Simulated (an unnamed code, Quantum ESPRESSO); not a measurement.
# CsI (Pm-3m): third-order response, part 3 of 3

Which lines does CsI (Pm-3m) show in Raman and infrared spectra?

Quantum ESPRESSO 8.0 development, patched; DFT LDA, scalar-relativistic, plane waves, PseudoDojo norm-conserving pseudopotentials.

So far. Step 5 (Zone-centre response): The acoustic modes at Γ come out as far as 0.2 cm⁻¹ from zero, where they should vanish, a small numerical error; the Born charges miss their sum rule by 0.063 e, too much: mesh or cutoff is short for the field response. Step 6 (Zone-centre analysis): The rule moves no optical mode by more than 0.1 cm⁻¹. The relaxed cell has a = 4.403 Å (conventional setting).

## 8. The LO-TO splitting (1 0 0)

A longitudinal polar mode sets up a macroscopic field that stiffens it; the term hangs on the direction from which q goes to zero.

dynmat.in reads:

```
 &input
    fildyn='g.dyn',
    asr='simple',
    fileig='dynmat.eig',
    q(1)=1.0,
    q(2)=0.0,
    q(3)=0.0,
 /
```

Run with:

```bash
$ dynmat.x -in dynmat.in > dynmat.out
```

The log of the run:

```text
[banner, memory and clock lines left out]
Program DYNMAT v.8.0dev

     Reading Dynamical Matrix from file g.dyn
     ...Force constants read
     ...epsilon and Z* read
     ...Raman cross sections read

     Polarizability (A^3 units)
     multiply by 0.517011 for Clausius-Mossotti correction (not under assume_isolated = 'mt')
        19.031026    0.000000    0.000000
         0.000000   19.031026    0.000000
         0.000000    0.000000   19.031026

     IR activities are in (D/A)^2/amu units

# mode   [cm-1]    [THz]      IR
    1     -0.00   -0.0000    0.0000
    2     -0.00   -0.0000    0.0000
    3      0.00    0.0000    0.0000
    4     67.80    2.0326    0.6542
    5     67.80    2.0326    0.6542
    6     94.32    2.8277    0.6542
```

Read from the output:

| Property | Result |
| --- | --- |
| highest mode moved by the LO-TO term | 94.32 cm⁻¹ |

Zone-centre frequencies as printed; negative means imaginary. Modes:

```tsv
mode	frequency (cm⁻¹)
1	0
2	0
3	0
4	67.8
5	67.8
6	94.32
```

The field moves one mode, from 68 to 94 cm⁻¹; the others stay.

## 9. Cross-check with the unnamed code

The same cell goes through another code at the same cutoff. The files are of one family, but the unnamed code's library holds files of its own making for some heavy elements, so those for I may differ. Its k mesh is centred on Γ.

This step: DFT LDA, scalar-relativistic, plane waves, norm-conserving pseudopotentials of its library (PseudoDojo's, some remade) (unnamed code).

input.yaml reads:

```yaml
crystal:
  lattice:
    - [4.4025512409, 0.0, 0.0]
    - [0.0, 4.4025512409, 0.0]
    - [0.0, 0.0, 4.4025512409]
  atoms:
    - { symbol: Cs, position: [0.0, 0.0, 0.0] }
    - { symbol: I, position: [0.5, 0.5, 0.5] }
kpoints:
  mp_grid: { grid: [4, 4, 4] }
hamiltonian:
  xc: lda
  pseudopotentials: { kind: nc, accuracy: standard }
scf:
  occupations: { method: fixed }
output:
  eigenvalues: true
basis:
  ecutwfc: 952.399
phonons:
  method: dfpt
  dielectric: true
  rigid_motions: translations
  raman: true
```

Run with:

```bash
$ dft run input.yaml --threads 2 --pin off --max-ram 4096MiB --backend cpu --events-out ev --progress --plain --runs-dir out
```

The log of the run:

```text
Engine: dft, x86_64-unknown-linux-gnu
Pseudopotentials: kind: nc
Pseudopotential: Cs, nc, valence charge 9, recommended cutoff 653.07327 eV (normal), Cs.nc.paw (PseudoDojo's, or run here from an input of PseudoDojo's; its table is named by hamiltonian.pseudopotentials.accuracy)
Pseudopotential: I, nc, valence charge 7, recommended cutoff 952.398519 eV (normal), I.nc.paw (PseudoDojo's, or run here from an input of PseudoDojo's; its table is named by hamiltonian.pseudopotentials.accuracy)
Functional definition: SPW92
  exchange = slater_x
  correlation = pw_c
Crystal: 2 atoms, lattice volume = 85.332 Å³
Basis set: ecut = 952.399 eV, 5695 PW (Γ), exchange–correlation on 90×90×90 points (8 copies of the dense FFT grid, shifted against one another)
Bands: 12, of which v1, the nominal top of the filled ones, is band 8 counted from 1 (7 counted from 0)
Symmetry: 48 space group operations
k-points: 18 of 64 (irreducible under 8 space group operations, time reversal used)
Non-local potential: Cs, projectors of the file, l = 0: 2, l = 1: 2, l = 2: 2, l = 3: 2
Non-local potential: I, projectors of the file, l = 0: 2, l = 1: 2, l = 2: 2, l = 3: 2
Initial density: superposition of atomic densities (chi_scale 0.1, normalization cell, long waves kept (reshape's long-wave potential 0.00 eV rms))
Initial wavefunctions: pseudopotential atomic-orbital guess
Functional: x = slater, c = lda
SCF iter   1: F=—  HF=-995.490509 eV  |F-HF|=—  |Δ(HF+E_count)|=         —  Δρ=1.94e-2  dr2=8.34e-1  ethr=3.10e-3  ⟨swp⟩=6.2  Hψ=1306  notcnv=0  defer=15
preconditioner: auto → Resta (q_TF=auto, 2.064 Å⁻¹)  ε∞=3.0  [insulator: Δε(μ)=2.882 eV  Ē_g=10.733 eV  n_scr=18 (ndim 8)  ℏωp=15.0 eV  f_vac=0.000  ε∞_Penn≈3.0]
SCF iter   2: F=—  HF=-995.192469 eV  |F-HF|=—  |Δ(HF+E_count)|=   2.98e-1  Δρ=7.27e-3  dr2=1.34e-1  ethr=3.10e-3  ⟨swp⟩=3.5  Hψ=495  notcnv=0  defer=26
SCF iter   3: F=—  HF=-995.135002 eV  |F-HF|=—  |Δ(HF+E_count)|=   5.75e-2  Δρ=1.88e-3  dr2=4.43e-3  ethr=8.39e-4  ⟨swp⟩=3.2  Hψ=419  notcnv=0  defer=31
SCF iter   4: F=—  HF=-995.134444 eV  |F-HF|=—  |Δ(HF+E_count)|=   5.58e-4  Δρ=2.53e-4  dr2=6.34e-5  ethr=2.77e-5  ⟨swp⟩=3.6  Hψ=548  notcnv=0  defer=33
SCF iter   5: F=—  HF=-995.134455 eV  |F-HF|=—  |Δ(HF+E_count)|=   1.07e-5  Δρ=2.74e-5  dr2=5.26e-7  ethr=3.96e-7  ⟨swp⟩=2.8  Hψ=364  notcnv=0  defer=33
SCF iter   6: F=—  HF=-995.134442 eV  |F-HF|=—  |Δ(HF+E_count)|=   1.28e-5  Δρ=4.81e-6  dr2=1.99e-8  ethr=3.29e-9  ⟨swp⟩=2.1  Hψ=366  notcnv=0  defer=31
SCF iter   7: F=—  HF=-995.134442 eV  |F-HF|=—  |Δ(HF+E_count)|=   1.38e-9  Δρ=7.20e-7  dr2=3.10e-10  ethr=1.24e-10  ⟨swp⟩=2.1  Hψ=360  notcnv=0  defer=31
SCF iter   8: F=-995.134442 eV  HF=-995.134442 eV  |F-HF|=4.55e-12  |Δ(HF+E_count)|=  2.54e-10  Δρ=6.68e-8  dr2=6.04e-12  ethr=1.00e-12  ⟨swp⟩=13.3  Hψ=2107  notcnv=0
SCF 1 converged in 8 iterations: F = -995.134442 eV  dr2 = 6.04e-12
DFPT response loops at Γ: preconditioner auto → none (the input reference at scf.mixing.eps_inf says where Resta's filter doesn't serve); β = 0.50; Broyden in place of MSR1
── the response to a field inside a basis, on 10×10×10 k-points: an SCF that follows is theirs, and a resumed run solves both again ──
Bands: 9, of which v1, the nominal top of the filled ones, is band 8 counted from 1 (7 counted from 0)
k-points: 35 of 1000
Initial density: handed on by an earlier stage of this run
Initial wavefunctions: pseudopotential atomic-orbital guess (no wavefunctions were taken with the density)
Eigensolver: Dense (35 Hₖ)
SCF iter   1: F=—  HF=-995.137391 eV  |F-HF|=—  |Δ(HF+E_count)|=         —  Δρ=1.19e-4  dr2=2.14e-5  ethr=1.00e-1
preconditioner: auto → Resta (q_TF=auto, 2.064 Å⁻¹)  ε∞=3.3  [insulator: Δε(μ)=3.997 eV  Ē_g=9.883 eV  n_scr=18 (ndim 8)  ℏωp=15.0 eV  f_vac=0.000  ε∞_Penn≈3.3]
SCF iter   2: F=—  HF=-995.137385 eV  |F-HF|=—  |Δ(HF+E_count)|=   5.46e-6  Δρ=5.53e-5  dr2=4.16e-6  ethr=1.34e-7
SCF iter   3: F=—  HF=-995.137384 eV  |F-HF|=—  |Δ(HF+E_count)|=   8.79e-7  Δρ=1.05e-5  dr2=8.61e-8  ethr=2.60e-8
SCF iter   4: F=—  HF=-995.137384 eV  |F-HF|=—  |Δ(HF+E_count)|=   2.71e-8  Δρ=9.10e-7  dr2=3.01e-10  ethr=5.38e-10
SCF iter   5: F=-995.137384 eV  HF=-995.137384 eV  |F-HF|=1.48e-11  |Δ(HF+E_count)|=  2.83e-10  Δρ=1.44e-7  dr2=1.50e-11  ethr=1.88e-12
SCF 1 converged in 5 iterations: F = -995.137384 eV  dr2 = 1.50e-11
DFPT response loops at Γ: mixed as the last ones told, above
DFPT response loops at Γ: mixed as the last ones told, above
WARN: field response: ε∞ stands inside a basis, on 10×10×10 points; the force constants stand on the 4×4×4 k-mesh, whose period is 10.58 times the interband length at k = (0.0000, 0.0000, 0.0000), direct gap 3.860 eV, under 14: take them and everything formed from them as unconverged, and compare with a denser kpoints.mp_grid
SCF converged after 8 iterations
Free energy (F): -995.134442 eV
Harris-Foulkes:  -995.134442 eV  (|F-HF|=4.55e-12)
Internal energy: -995.134442 eV  (E = F + TS)
E sigma→0 (E₀):  -995.134442 eV
Fermi energy:    3.838160 eV
--- Per-component energies (eV) ---
  E_band       = -47.981380
  E_kinetic    = 227.995690
  E_local      = -403.610734  (includes V_loc(G=0)·N_el)
  E_nonlocal   = 147.446306
  E_hartree    = 97.876740
  E_xc         = -296.391772
  E_vxc        = -215.566134  (∫ρ·V_xc dr)
  E_ewald      = -768.450672
  E_smearing   = -0.000000  (= −TS)
  E_closure    = -0.000000  (closes the sum)
  Σ components = -995.134442   (vs F -995.134442, Δ=0.00e0)
--- Band table (eV; the first three rows and the last of 18) ---
  k-point 0: bands = [... 4 lower, -3.0724, 3.7798, 3.7798, 3.7798, 7.6401, 7.6401, 7.7674, 11.7980]
  k-point 1: bands = [... 4 lower, -3.0214, 2.7030, 3.6553, 3.6553, 8.0379, 8.8625, 9.3295, 11.6449]
  k-point 2: bands = [... 4 lower, -2.9687, 1.9412, 3.5255, 3.5255, 8.7716, 10.3332, 10.5879, 10.8688]
  k-point 17: bands = [... 4 lower, -3.4269, 2.2039, 2.2039, 2.2039, 11.2002, 11.2002, 11.2002, 12.1397]
--- Phonons (Γ-DFPT): 2 representative perturbations + reference, on 18 of 64 k-points (Σ response iterations 6) ---
  k mesh reduced under 8 symmetry operations, with k and −k counted as one. Each operation leaves every solved perturbation unchanged. A smaller set is not considered because the run solves the response to a homogeneous field
  ASR residual: 9.109e-5 → 0.000e0 eV/Å²; symmetrization residual: 1.338e-6 eV/Å²
  ASR residual per site (eV/Å²): 9.11e-5 3.51e-5
  Γ frequencies (cm⁻¹): 0.00 0.00 0.00 67.70 67.70 67.70
  ε∞ (high-frequency dielectric tensor):
        3.710003     0.000000     0.000000
        0.000000     3.710003     0.000000
        0.000000     0.000000     3.710003
  ε⁰ (static dielectric tensor: ions relaxed, cell fixed):
        7.073130    -0.000000     0.000000
       -0.000000     7.073130     0.000000
        0.000000     0.000000     7.073130
  ε⁰ − ε∞ (ionic part):
        3.363127    -0.000000     0.000000
       -0.000000     3.363127     0.000000
        0.000000     0.000000     3.363127
  softest optical mode at Γ: 67.70 cm⁻¹; the repairs (sum rule, projections) moved no ω² at Γ by more than (0.45 cm⁻¹)²
  Born effective charges Z* (e; rows j = field, columns β = displacement):
    site 0:
         1.31723    0.00000    0.00000
        -0.00000    1.31723    0.00000
         0.00000    0.00000    1.31723
    site 1:
        -1.31723   -0.00000    0.00000
         0.00000   -1.31723    0.00000
         0.00000   -0.00000   -1.31723
  Z* charge neutrality: 2.927e-4 e pre-enforcement
  solved inside a basis spanned on kpoints, on 10×10×10 k-points: ε∞ is read to err by 1.0e-2, Z* by 9.7e-3 e (field_mesh: kpoints solves on kpoints); Z* is corrected for what the basis lacks
  Raman tensors (in the event stream and the table raman_tensors.tsv): an entry may err by 1.9e-3 Å², one of the second-order susceptibility by 2.2e-19 pm/V (basis, points and sum rule); their sum over the sites missed zero by 6.889e-20 Å² ahead of its enforcement
  optical modes at Γ without the LO–TO term, one row a degenerate level:
      ω (cm⁻¹)  modes    IR ((D/Å)²/amu)  static Raman (Å⁴/amu)  depolarisation
         67.70      3             1.8499                 0.0000               —
  optical modes at Γ + LO–TO along q̂ = [1.0000, 0.0000, 0.0000]:
      ω (cm⁻¹)  modes    IR ((D/Å)²/amu)  static Raman (Å⁴/amu)  depolarisation
         67.70      2             1.2333                 0.0000               —
         93.47      1             0.6166                 0.0000               —
  optical modes at Γ + LO–TO along q̂ = [0.0000, 1.0000, 0.0000]:
      ω (cm⁻¹)  modes    IR ((D/Å)²/amu)  static Raman (Å⁴/amu)  depolarisation
         67.70      2             1.2333                 0.0000               —
         93.47      1             0.6166                 0.0000               —
  optical modes at Γ + LO–TO along q̂ = [0.0000, 0.0000, 1.0000]:
      ω (cm⁻¹)  modes    IR ((D/Å)²/amu)  static Raman (Å⁴/amu)  depolarisation
         67.70      2             1.2333                 0.0000               —
         93.47      1             0.6166                 0.0000               —
```

Elapsed: 2.6 min, on 2 threads; peak memory 1 GiB; 4.9 min of CPU time.

Read from the output:

| Item | Value |
| --- | --- |
| sum-rule residual before enforcement | 9.11e-5 eV/Å² |
| miss of the charge sum rule | 2.93e-4 e |
| estimated error of the dielectric tensor | 0.01007 |
| estimated error of the Born charges | 0.009734 e |
| highest optical zone-centre mode (no LO-TO term) | 67.7 cm⁻¹ |
| lowest optical zone-centre mode | 67.7 cm⁻¹ |
| mean high-frequency dielectric constant | 3.71 |
| largest Born charge in size (third of the trace) | 1.317 e |
| mean static dielectric constant | 7.073 |
| highest mode moved by the LO-TO term | 93.47 cm⁻¹ |

Transverse modes. Lines of the infrared spectrum (strongest = 100):

```tsv
position (cm⁻¹)	label	IR intensity ((D/Å)²/amu), degenerate modes summed, relative
68	T1u	100
```

The log warns that the force constants on this k mesh are to be taken as unconverged.

## 10. Side by side: QE PseudoDojo and the unnamed code, library NC

Numbers from this step:

* root-mean-square difference: 0.1 cm⁻¹
* largest difference: 0.1 cm⁻¹

Frequencies side by side, by row:

```tsv
q (reciprocal lattice)	mode	QE PseudoDojo (cm⁻¹)	unnamed code, library NC (cm⁻¹)
0 0 0	1	0	0
0 0 0	2	0	0
0 0 0	3	0	0
0 0 0	4	67.8	67.7
0 0 0	5	67.8	67.7
0 0 0	6	67.8	67.7
```

The two runs side by side. Further quantities:

```tsv
quantity	QE PseudoDojo	unnamed code, library NC
mean ε∞	3.803	3.71
largest Born charge in size (e; the first before, the second after the charge sum rule)	1.388	1.317
summed IR intensity ((D/Å)²/amu)	1.963	1.85
```

At the zone centre the largest difference (acoustic modes at Γ apart) is 0.1 % of the highest mode; the largest Born charge differs by 5.4 %.

## 11. Summary of results

| Quantity | Value |
| --- | --- |
| space group after relaxation | Pm-3m |
| volume per atom | 42.7 Å³ |
| gap on the k-mesh | 3.80 eV |
| highest optical zone-centre mode (no LO-TO term) | 67.8 cm⁻¹ |
| highest mode moved by the LO-TO term (probably not converged in the k mesh) | 94.3 cm⁻¹ |
| mean high-frequency dielectric constant (probably not converged in the k mesh) | 3.80 |
| largest Born charge in size (third of the trace) (probably not converged in the k mesh) | 1.39 e |
| mean static dielectric constant (probably not converged in the k mesh) | 7.36 |
| imaginary optical modes at the zone centre (no q mesh in this session) | none |
| largest difference from the unnamed code, library NC | 0.1 cm⁻¹ |

What this shows: No mode is Raman active in this structure; the strongest infrared line lies at 68 cm⁻¹. At the LDA level the optical modes of CsI (Pm-3m) at the zone centre (no LO-TO term) lie at 68 cm⁻¹. Along the directions run, the highest mode that the macroscopic field moves lies at 94 cm⁻¹. Lattice motion raises the mean dielectric constant from 3.803 to 7.360. The Born charges miss their sum rule by 0.063 e, a sign that the k mesh or the cutoff is short for the field response. ε∞, the Born charges and what follows from them are probably not converged in the k mesh. The Lyddane-Sachs-Teller relation holds: (ωLO/ωTO)² is 1.94 and ε₀/ε∞ is 1.94. QE PseudoDojo and the unnamed code, library NC agree to 0.10 cm⁻¹ (0.1 % of the highest mode compared) on all solved modes but the acoustic ones at Γ, without the LO-TO term. These are harmonic frequencies at zero temperature: anharmonic shifts and linewidths and thermal expansion are left out. Spin-orbit coupling is left out, which can matter for the heavy elements here. The unnamed code's log warns that force constants on this k mesh are to be taken as unconverged, an error that the frequencies of both programs share. The build is a development version in which the Raman tensors of release 7.5 are mended; dynmat.x leaves out the electro-optic term of LO lines.

[Host names and launcher messages were left out of these logs when they were recorded.]

[Logs are printed without paths, hosts, clocks, repeated set-up lines and the standing remarks that a program may print on its own settings, such as how far it seeks lower states.]

[Hosts, paths, dates, database ids (printed as entryN), source tags and the programs' standing remarks are cut or masked in the printed files.]
